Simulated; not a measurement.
# Tc of Be (P6_3/mmc) from its phonons, part 2 of 2

Each step names its level of theory.

So far, log mean phonon energy ħω_log (meV): step 2 (electron–phonon run: PseudoDojo files) 59.5.

## 3. Resistivity: finite displacements

Finite displacements in a supercell are the other road to force constants and couplings; here with the base functional.

This step: DFT PBE, scalar-relativistic, plane waves, PAW.

Input file input.yaml:

```yaml
crystal:
  lattice:
    - [2.2588336334, 0.0, 0.0]
    - [-1.1294168167, 1.9562073094, 0.0]
    - [0.0, 0.0, 3.575961823]
  atoms:
    - { symbol: Be, position: [0.3333333333, 0.6666666667, 0.25] }
    - { symbol: Be, position: [0.6666666667, 0.3333333333, 0.75] }
kpoints:
  mp_grid: { grid: [12, 12, 6] }
hamiltonian:
  xc: pbe
scf:
  occupations: { method: methfessel_paxton, width: 0.2 }
output:
  eigenvalues: true
phonons:
  method: fd
  supercell: [3, 3, 2]
  temperatures: { t_max: 1000, t_step: 50 }
  qpath:
    path:
      - [[0.0, 0.0, 0.0], [0.5, 0.0, 0.0], [0.33333333, 0.33333333, 0.0], [0.0, 0.0, 0.0], [0.0, 0.0, 0.5], [0.5, 0.0, 0.5], [0.33333333, 0.33333333, 0.5], [0.0, 0.0, 0.5]]
      - [[0.5, 0.0, 0.5], [0.5, 0.0, 0.0]]
      - [[0.33333333, 0.33333333, 0.5], [0.33333333, 0.33333333, 0.0]]
    npoints: 10
  electrical_resistivity:
    mesh: [18, 18, 12]
    temperatures: [20.0, 50.0, 80.0, 100.0, 150.0, 200.0, 273.0, 300.0, 400.0, 500.0, 600.0, 800.0]
  superconductivity: { mesh: [18, 18, 12], eliashberg_equations: false }
```

Launch:

```bash
$ dft run input.yaml --threads 4 --pin off --max-ram 10240MiB --backend cpu --events-out ev --progress --plain --runs-dir out
```

Numbers of over 12 decimals in the logs are rounded to 6 here.

Log:

```text
[...]
Crystal: 36 atoms, lattice volume = 284.423 Å³
Basis set: ecut = 420 eV, 5591 PW (Γ), exchange–correlation on 96×96×96 points (8 copies of the dense FFT grid, shifted against one another)
Bands: 108, of which v1, the nominal top of the filled ones, is band 36 counted from 1 (35 counted from 0)
Symmetry: 432 space group operations
k-points: 8 of 48
[...]
SCF iter   1: F=—  HF=-3339.557760 eV  |F-HF|=—  |Δ(HF+E_count)|=         —  Δρ=1.38e-8  dr2=2.28e-13  ethr=1.00e-12  ⟨swp⟩=3.0  Hψ=1813  notcnv=0
[...]
SCF iter   2: F=-3339.557760 eV  HF=-3339.557760 eV  |F-HF|=4.55e-13  |Δ(HF+E_count)|=  1.36e-12  S|Δr|=    0.00e0  Δρ=8.25e-9  dr2=8.47e-14  ethr=1.00e-12  ⟨swp⟩=4.0  Hψ=1372  notcnv=0
SCF 1 converged in 2 iterations: F = -3339.557760 eV  dr2 = 8.47e-14
[...]
Symmetry: 1 space group operations
k-points: 26 of 48 (time reversal used)
iter 1 solved again at ethr=3.81e-8 eV; its pass at ethr=3.10e-3 eV (dr2=2.74e-5 eV) is discarded
[...]
SCF iter   6: F=-3339.557733 eV  HF=-3339.557733 eV  |F-HF|=9.09e-13  |Δ(HF+E_count)|=  1.82e-12  S|Δr|=    0.00e0  Δρ=6.64e-9  dr2=1.33e-13  ethr=1.00e-12  ⟨swp⟩=4.1  Hψ=5740  notcnv=0
SCF 2 converged in 6 iterations: F = -3339.557733 eV  dr2 = 1.33e-13
[...]
Crystal: 2 atoms, lattice volume = 15.801 Å³
Basis set: ecut = 420 eV, 311 PW (Γ), exchange–correlation on 32×32×48 points (8 copies of the dense FFT grid, shifted against one another)
Bands: 6, of which v1, the nominal top of the filled ones, is band 2 counted from 1 (1 counted from 0)
Symmetry: 24 space group operations
k-points: 76 of 864
[...]
SCF iter   1: F=—  HF=-185.530921 eV  |F-HF|=—  |Δ(HF+E_count)|=         —  Δρ=1.48e-3  dr2=2.49e-4  ethr=1.77e-3  ⟨swp⟩=5.2  Hψ=3828  notcnv=0
[...]
SCF iter   5: F=-185.530987 eV  HF=-185.530987 eV  |F-HF|=5.46e-12  |Δ(HF+E_count)|=  6.59e-10  S|Δr|=    0.00e0  Δρ=5.19e-7  dr2=1.96e-11  ethr=1.56e-12  ⟨swp⟩=1.0  Hψ=1141  notcnv=0
SCF 3 converged in 5 iterations: F = -185.530987 eV  dr2 = 1.96e-11
NSCF: frozen V_eff on 259 k-points
SCF converged after 2 iterations
[...]
Free energy (F): -3339.557760 eV
[...]
Internal energy: -3339.537528 eV  (E = F + TS)
E sigma→0 (E₀):  -3339.552702 eV
Entropy (-TS):   -0.020232 eV (-0.562 meV/atom)
Fermi energy:    8.526380 eV
[...]
--- Band table (eV; the first three rows and the last of 8) ---
  k-point 0: bands = [... 32 lower, 7.7919, 7.7919, 7.7919, 7.7919, 7.7919, 7.7919, 8.5027, 8.5027, ... 68 higher]
  k-point 1: bands = [... 32 lower, 7.0595, 7.0595, 7.0595, 7.0595, 7.1233, 7.1233, 7.1233, 7.1233, ... 68 higher]
  k-point 2: bands = [... 32 lower, 7.0261, 7.0261, 7.8853, 7.8853, 9.0519, 9.0519, 9.2150, 9.2690, ... 68 higher]
  k-point 7: bands = [... 32 lower, 5.7351, 6.4258, 6.4258, 7.5303, 9.8401, 9.8401, 9.9036, 10.2649, ... 68 higher]
--- Phonons: 1 displaced member + reference (amplitude 0.0025 Å, Σ member SCF iterations 6) ---
  symmetry images taken by strict's conditions (phonons.symmetry_images: auto; settled by the scattering of the electrons by the phonons, which is asked for)
  ASR residual: 2.483e-4 → 0.000e0 eV/Å²; symmetrization residual: 6.200e-6 eV/Å²
  largest component of a force at the reference: 5.8e-17 eV/Å
  ASR residual per site (eV/Å²): 2.48e-4 2.48e-4
  Γ frequencies (cm⁻¹): 0.00 0.00 0.00 465.46 465.46 653.98
[...]
--- Electrical resistivity: potentials and phonons of a 3×3×2 supercell ---
[...]
at the Fermi level of each mesh (of a tensor a third of its trace):
[...]
18×18×12                     0.0646              5.3741    0.1835    0.1818          59.618
          9×9×6                     0.0524              4.8188    0.1359    0.1313          59.301
  resistivity on the deck's mesh, µΩ·cm:
[...]
20.00     7.2935e-5              no     3.0302e-5     3.0302e-5     1.5820e-4       2.7903e-4         1.3871e-4
     50.00     6.6883e-3              no     4.0989e-3     4.0989e-3     1.1867e-2       1.1191e-2         1.0463e-2
     80.00     4.3700e-2              no     3.0375e-2     3.0375e-2     7.0351e-2       7.2611e-2         5.5074e-2
    100.00     1.1445e-1              no     8.2136e-2     8.2136e-2     1.7908e-1       1.9293e-1         1.3178e-1
    150.00     6.2067e-1              no     4.5669e-1     4.5669e-1     9.4862e-1       9.3131e-1         6.5316e-1
    200.00      1.6805e0              no      1.2442e0      1.2442e0      2.5531e0        2.2033e0          1.7236e0
    273.00      3.8864e0              no      2.8747e0      2.8747e0      5.9098e0        4.5138e0          3.9359e0
    300.00      4.7929e0              no      3.5401e0      3.5401e0      7.2985e0        5.4176e0          4.8431e0
    400.00      8.2141e0              no      6.0325e0      6.0325e0      1.2577e1        8.7767e0          8.2648e0
    500.00      1.1534e1              no      8.4329e0      8.4329e0      1.7735e1        1.2049e1          1.1585e1
    600.00      1.4709e1              no      1.0721e1      1.0721e1      2.2685e1        1.5215e1          1.4762e1
    800.00      2.0742e1              no      1.5066e1      1.5066e1      3.2094e1        2.1300e1          2.0803e1
[...]
vibrations of 18 cells: unjudged by the run; compare a larger repeat
[...]
--- Superconductivity: potentials and phonons of a 3×3×2 supercell ---
[...]
mesh         λ    ħω_log (meV)  μ* declared at (meV)
       18×18×12    0.1835          59.618               63.206
          9×9×6    0.1359          59.301               62.807
  λ by the species' shares of the modes' patterns: Be 0.1835
[...]
0.08      0.001         0.001             -             -             -             -              -
      0.10      0.000         0.000             -             -             -             -              -
      0.12      0.000         0.000             -             -             -             -              -
      0.13      0.000         0.000             -             -             -             -              -
      0.14      0.000         0.000             -             -             -             -              -
      0.16      0.000         0.000             -             -             -             -              -
      0.20          -             -             -             -             -             -              -
[...]
vibrations of 18 cells: unjudged by the run; compare a larger repeat
[...]
```

Run time: 26 s. Hardware: 4 threads of Intel Xeon Platinum 8488C (Sapphire Rapids), shared host; peak memory 1.4 GiB.

Numbers from this step:

```
volume per atom                                   : 7.901 Å³
zero point energy                                 : 0.1846 eV/cell
highest frequency, solved or plainly interpolated : 670 cm⁻¹
Debye temperature (second moment)                 : 943 K
resistivity at 300 K                              : 4.793 μΩ cm, mean of the axes
coupling constant λ                               : 0.1835
density of states at the Fermi level              : 0.06465 states/eV a spin and cell
log mean phonon energy ħω_log                     : 59.62 meV
transport coupling constant λ_tr                  : 0.1903, 0.1903, 0.1649 (xx, yy, zz)
Drude plasma energy                               : 5.985, 5.985, 3.874 eV (xx, yy, zz)
resistivity times mean free path                  : 16.73, 16.73, 35.79 × 10⁻¹⁶ Ω m² (xx, yy, zz)
second-moment phonon energy ħω₂                   : 63.21 meV
coupling λ by branch                              : 0.0271, 0.0247, 0.0414, 0.0354, 0.0212, 0.0338 (branches by rank of frequency)
```

An empty cell: under 1 mK by a formula, or no transition down to the floor of the Eliashberg search. Transition temperatures:

```csv
μ*,McMillan Tc (K),Allen–Dynes Tc (K)
0.08,0.00126,0.00126
0.1,-,-
0.12,-,-
0.13,-,-
0.14,-,-
0.16,-,-
0.2,-,-
```

## 4. Electron–phonon run: r2SCAN at its own relaxed cell

The functional sets the lattice constant, the bands and the force constants.

This step: DFT r2SCAN, scalar-relativistic, plane waves, PAW.

input.yaml: that of step 3 with these lines changed.

```diff
@@ -2,5 +2,5 @@
   lattice:
-    - [2.2588336334, 0.0, 0.0]
-    - [-1.1294168167, 1.9562073094, 0.0]
-    - [0.0, 0.0, 3.575961823]
+    - [2.257799862, 0.0, 0.0]
+    - [-1.128899931, 1.9553120372, 0.0]
+    - [0.0, 0.0, 3.5785763272]
   atoms:
@@ -11,3 +11,3 @@
 hamiltonian:
-  xc: pbe
+  xc: r2scan
 scf:
@@ -17,4 +17,4 @@
 phonons:
-  method: fd
-  supercell: [3, 3, 2]
+  method: dfpt
+  qmesh: [3, 3, 2]
   temperatures: { t_max: 1000, t_step: 50 }
```

Log:

```text
[...]
Crystal: 2 atoms, lattice volume = 15.798 Å³
Basis set: ecut = 500 eV, 391 PW (Γ), exchange–correlation on 90×90×150 points (125 copies of the dense FFT grid, shifted against one another)
Bands: 6, of which v1, the nominal top of the filled ones, is band 2 counted from 1 (1 counted from 0)
Symmetry: 24 space group operations
k-points: 242 of 864 (irreducible under 2 space group operations, time reversal used)
[...]
SCF iter   1: F=—  HF=-186.666448 eV  |F-HF|=—  |Δ(HF+E_count)|=         —  Δρ=3.88e-3  dr2=1.80e-3  dr2_τ=5.80e-2  ethr=1.77e-3  ⟨swp⟩=5.3  Hψ=12311  notcnv=0
[...]
SCF iter  10: F=-186.677400 eV  HF=-186.677400 eV  |F-HF|=1.42e-13  |Δ(HF+E_count)|=  6.22e-12  S|Δr|=    0.00e0  Δρ=4.90e-8  dr2=2.99e-13  dr2_τ=7.73e-16  ethr=1.00e-12  ⟨swp⟩=4.2  Hψ=3731  notcnv=0
SCF 1 converged in 10 iterations: F = -186.677400 eV  dr2 = 2.99e-13
[...]
DFPT response loops at Γ: preconditioner auto → Kerker (q_TF=auto, 2.170 Å⁻¹) (partly filled bands, converged f_vac=0.000); β = 1.00, the filter's whole step (`scf.mixing.beta` (0.50) is not read by the response loops under this deck's `scf.mixing.preconditioner`; to damp them name `kerker` or `kerker_dos`, under which they read `scf.mixing.beta`, and type it under 1.00, their step now; both keys bind the ground state too); Broyden in place of MSR1
[...]
k-points: 76 of 864
SCF iter   1: F=—  HF=-186.666447 eV  |F-HF|=—  |Δ(HF+E_count)|=         —  Δρ=3.88e-3  dr2=1.80e-3  dr2_τ=5.80e-2  ethr=1.77e-3  ⟨swp⟩=5.2  Hψ=3875  notcnv=0
[...]
SCF iter  10: F=-186.677400 eV  HF=-186.677400 eV  |F-HF|=1.14e-13  |Δ(HF+E_count)|=  6.11e-12  S|Δr|=    0.00e0  Δρ=4.81e-8  dr2=2.88e-13  dr2_τ=7.79e-16  ethr=1.00e-12  ⟨swp⟩=2.0  Hψ=839  notcnv=0
SCF 2 converged in 10 iterations: F = -186.677400 eV  dr2 = 2.88e-13
[...]
SCF converged after 10 iterations
[...]
Free energy (F): -186.677400 eV
[...]
Internal energy: -186.676425 eV  (E = F + TS)
E sigma→0 (E₀):  -186.677156 eV
Entropy (-TS):   -0.000974 eV (-0.487 meV/atom)
Fermi energy:    8.633689 eV
Step filling:    the computed levels leave a gap of 0.0000 eV = 0.0 smearing widths at the electron count; against every level under it full and every level over it empty, smearing changes F+E_penalty+E_count by -0.685 meV and its σ→0 estimate by -0.441 meV
[...]
--- Band table (eV; the first three rows and the last of 242) ---
[...]
--- Phonons (Γ-DFPT): 2 representative perturbations + reference, on 242 of 864 k-points (Σ response iterations 10) ---
  k mesh reduced under 2 symmetry operations, with k and −k counted as one. Each operation leaves every solved perturbation unchanged. A smaller set is not considered because the functional reads the kinetic-energy density
  ASR residual: 1.607e-4 → 0.000e0 eV/Å²; symmetrization residual: 3.636e-11 eV/Å²
  ASR residual per site (eV/Å²): 1.61e-4 1.61e-4
  Γ frequencies (cm⁻¹): 0.00 0.00 0.00 473.83 473.83 679.38
--- Phonons (arbitrary-q DFPT): 6 irreducible q on the 3×3×2 mesh ---
[...]
interpolated dispersion: 93 rows × 6 modes
[...]
--- Electrical resistivity: potentials and phonons of a 3×3×2 supercell ---
[...]
at the Fermi level of each mesh (of a tensor a third of its trace):
[...]
18×18×12                     0.0607              5.5803    0.1795    0.1766          61.093
          9×9×6                     0.0501              5.0438    0.1354    0.1300          60.770
  resistivity on the deck's mesh, µΩ·cm:
[...]
20.00     6.5790e-5              no     2.6829e-5     2.6829e-5     1.4371e-4       2.4684e-4         1.2507e-4
     50.00     6.1947e-3              no     3.7634e-3     3.7634e-3     1.1057e-2       1.0322e-2         9.8248e-3
     80.00     3.8921e-2              no     2.6742e-2     2.6742e-2     6.3279e-2       6.3410e-2         4.9970e-2
    100.00     9.9192e-2              no     7.0484e-2     7.0484e-2     1.5661e-1       1.6489e-1         1.1603e-1
    150.00     5.2817e-1              no     3.8596e-1     3.8596e-1     8.1261e-1       7.9695e-1         5.6058e-1
    200.00      1.4428e0              no      1.0615e0      1.0615e0      2.2053e0        1.9128e0          1.4890e0
    273.00      3.3909e0              no      2.4931e0      2.4931e0      5.1864e0        3.9804e0          3.4533e0
    300.00      4.2022e0              no      3.0854e0      3.0854e0      6.4359e0        4.7968e0          4.2699e0
    400.00      7.2950e0              no      5.3274e0      5.3274e0      1.1230e1        7.8492e0          7.3804e0
    500.00      1.0319e1              no      7.5064e0      7.5064e0      1.5945e1        1.0836e1          1.0422e1
    600.00      1.3218e1              no      9.5896e0      9.5896e0      2.0474e1        1.3729e1          1.3338e1
    800.00      1.8725e1              no      1.3548e1      1.3548e1      2.9079e1        1.9289e1          1.8884e1
[...]
vibrations of 18 cells: unjudged by the run; compare a larger repeat
[...]
--- Superconductivity: potentials and phonons of a 3×3×2 supercell ---
[...]
mesh         λ    ħω_log (meV)  μ* declared at (meV)
       18×18×12    0.1795          61.093               65.031
          9×9×6    0.1354          60.770               64.613
  λ by the species' shares of the modes' patterns: Be 0.1795
[...]
0.08      0.001         0.001             -             -             -             -              -
      0.10      0.000         0.000             -             -             -             -              -
      0.12      0.000         0.000             -             -             -             -              -
      0.13      0.000         0.000             -             -             -             -              -
      0.14      0.000         0.000             -             -             -             -              -
      0.16      0.000         0.000             -             -             -             -              -
      0.20          -             -             -             -             -             -              -
[...]
vibrations of 18 cells: unjudged by the run; compare a larger repeat
[...]
```

The job ended after 40 s (4 threads; peak memory 0.75 GiB).

Numbers from this step:

| Quantity | Value |
| --- | --- |
| volume per atom | 7.899 Å³ |
| zero point energy | 0.1906 eV/cell |
| highest frequency, solved or plainly interpolated | 689.5 cm⁻¹ |
| Debye temperature (second moment) | 974 K |
| resistivity at 300 K | 4.202 μΩ cm, mean of the axes |
| coupling constant λ | 0.1795 |
| density of states at the Fermi level | 0.06067 states/eV a spin and cell |
| log mean phonon energy ħω_log | 61.09 meV |
| transport coupling constant λ_tr | 0.1847, 0.1847, 0.1604 (xx, yy, zz) |
| Drude plasma energy | 6.219, 6.219, 4.008 eV (xx, yy, zz) |
| resistivity times mean free path | 16.56, 16.56, 36.05 × 10⁻¹⁶ Ω m² (xx, yy, zz) |
| second-moment phonon energy ħω₂ | 65.03 meV |
| coupling λ by branch | 0.0273, 0.0251, 0.0402, 0.0336, 0.021, 0.0323 (branches by rank of frequency) |

An empty cell: under 1 mK by a formula, or no transition down to the floor of the Eliashberg search. Transition temperatures:

```csv
μ*,McMillan Tc (K),Allen–Dynes Tc (K)
0.08,-,-
0.1,-,-
0.12,-,-
0.13,-,-
0.14,-,-
0.16,-,-
0.2,-,-
```

The Eliashberg function α²F has structure finer than the step of the table below, so its rows give means over 2.5 meV, whole bins alone (the curve runs from 0.334 to 85.2 meV). Peaks (meV: height): α²F 54.44: 0.174, 61.12: 0.172, 66.46: 0.241, 75.14: 0.163, 78.48: 0.290, 82.49: 0.266; α²F tr 54.44: 0.206, 61.12: 0.165, 66.46: 0.223, 75.14: 0.149, 78.48: 0.309, 82.49: 0.287.

The Eliashberg function α²F by phonon energy; means over each step:

```csv
phonon energy (meV),α²F,α²F tr
5.0,1.1e-5,0
7.5,1.6e-4,9.1e-5
10.0,5.9e-4,3.5e-4
12.5,0.00121,8.1e-4
15.0,0.00194,0.00129
17.5,0.00255,0.00183
20.0,0.00304,0.00231
22.5,0.00366,0.00293
25.0,0.00429,0.00355
27.5,0.00503,0.00433
30.0,0.00617,0.00543
32.5,0.00747,0.00671
35.0,0.00892,0.00821
37.5,0.0110,0.0101
40.0,0.0137,0.0124
42.5,0.0174,0.0159
45.0,0.0224,0.0209
47.5,0.0373,0.0373
50.0,0.0568,0.0600
52.5,0.0957,0.111
55.0,0.154,0.164
57.5,0.123,0.115
60.0,0.162,0.155
62.5,0.145,0.129
65.0,0.166,0.144
67.5,0.174,0.176
70.0,0.160,0.165
72.5,0.144,0.146
75.0,0.118,0.110
77.5,0.182,0.184
80.0,0.195,0.202
82.5,0.217,0.221
```

## 5. Outcome

| Item | Value |
| --- | --- |
| meshes | q 3×3×2, k 12×12×6, scattering 18×18×12 |
| coupling constant λ | 0.179 |
| log mean phonon energy ħω_log | 61.1 meV |

What this shows: In the last run (r2SCAN, q 3×3×2, k 12×12×6, scattering 18×18×12), with λ = 0.18 and ħω_log = 61.1 meV, Tc at μ* = 0.13 is under 1 mK by the formulas. Measured: transition temperature: 0.026 K (bulk, normal pressure; review of measurements; quoted in “Assembling the puzzle of superconducting elements: A Review”, 2005, arxiv:cond-mat/0410302). At μ* = 0.13 the calculation finds no transition over 1 mK. In that run Allen and Dynes's formula gives no transition above 0.05 K at μ* = 0.10 or more. By the run's own test λ is not converged in the fine mesh: it moves by 25 % between the two finest. The run's transport test calls it not converged in the mesh; ρ(300 K) moves by 37 % in the component that moves most. These meshes are coarse. Over the runs, λ takes the values 0.182, 0.183 and 0.179, in the order shown. μ* is a typed number, phonons are harmonic, and spin fluctuations are left out; with λ this near or under μ*(1 + 0.62 λ), the formulas give Tc only to its order of magnitude, or none.

[Logs are printed without paths, hosts, clocks, repeated set-up lines and the standing remarks that a program may print on its own settings, such as how far it seeks lower states.]

[Hosts, paths, dates, database ids (printed as entryN), source tags and the programs' standing remarks are cut or masked in the printed files.]
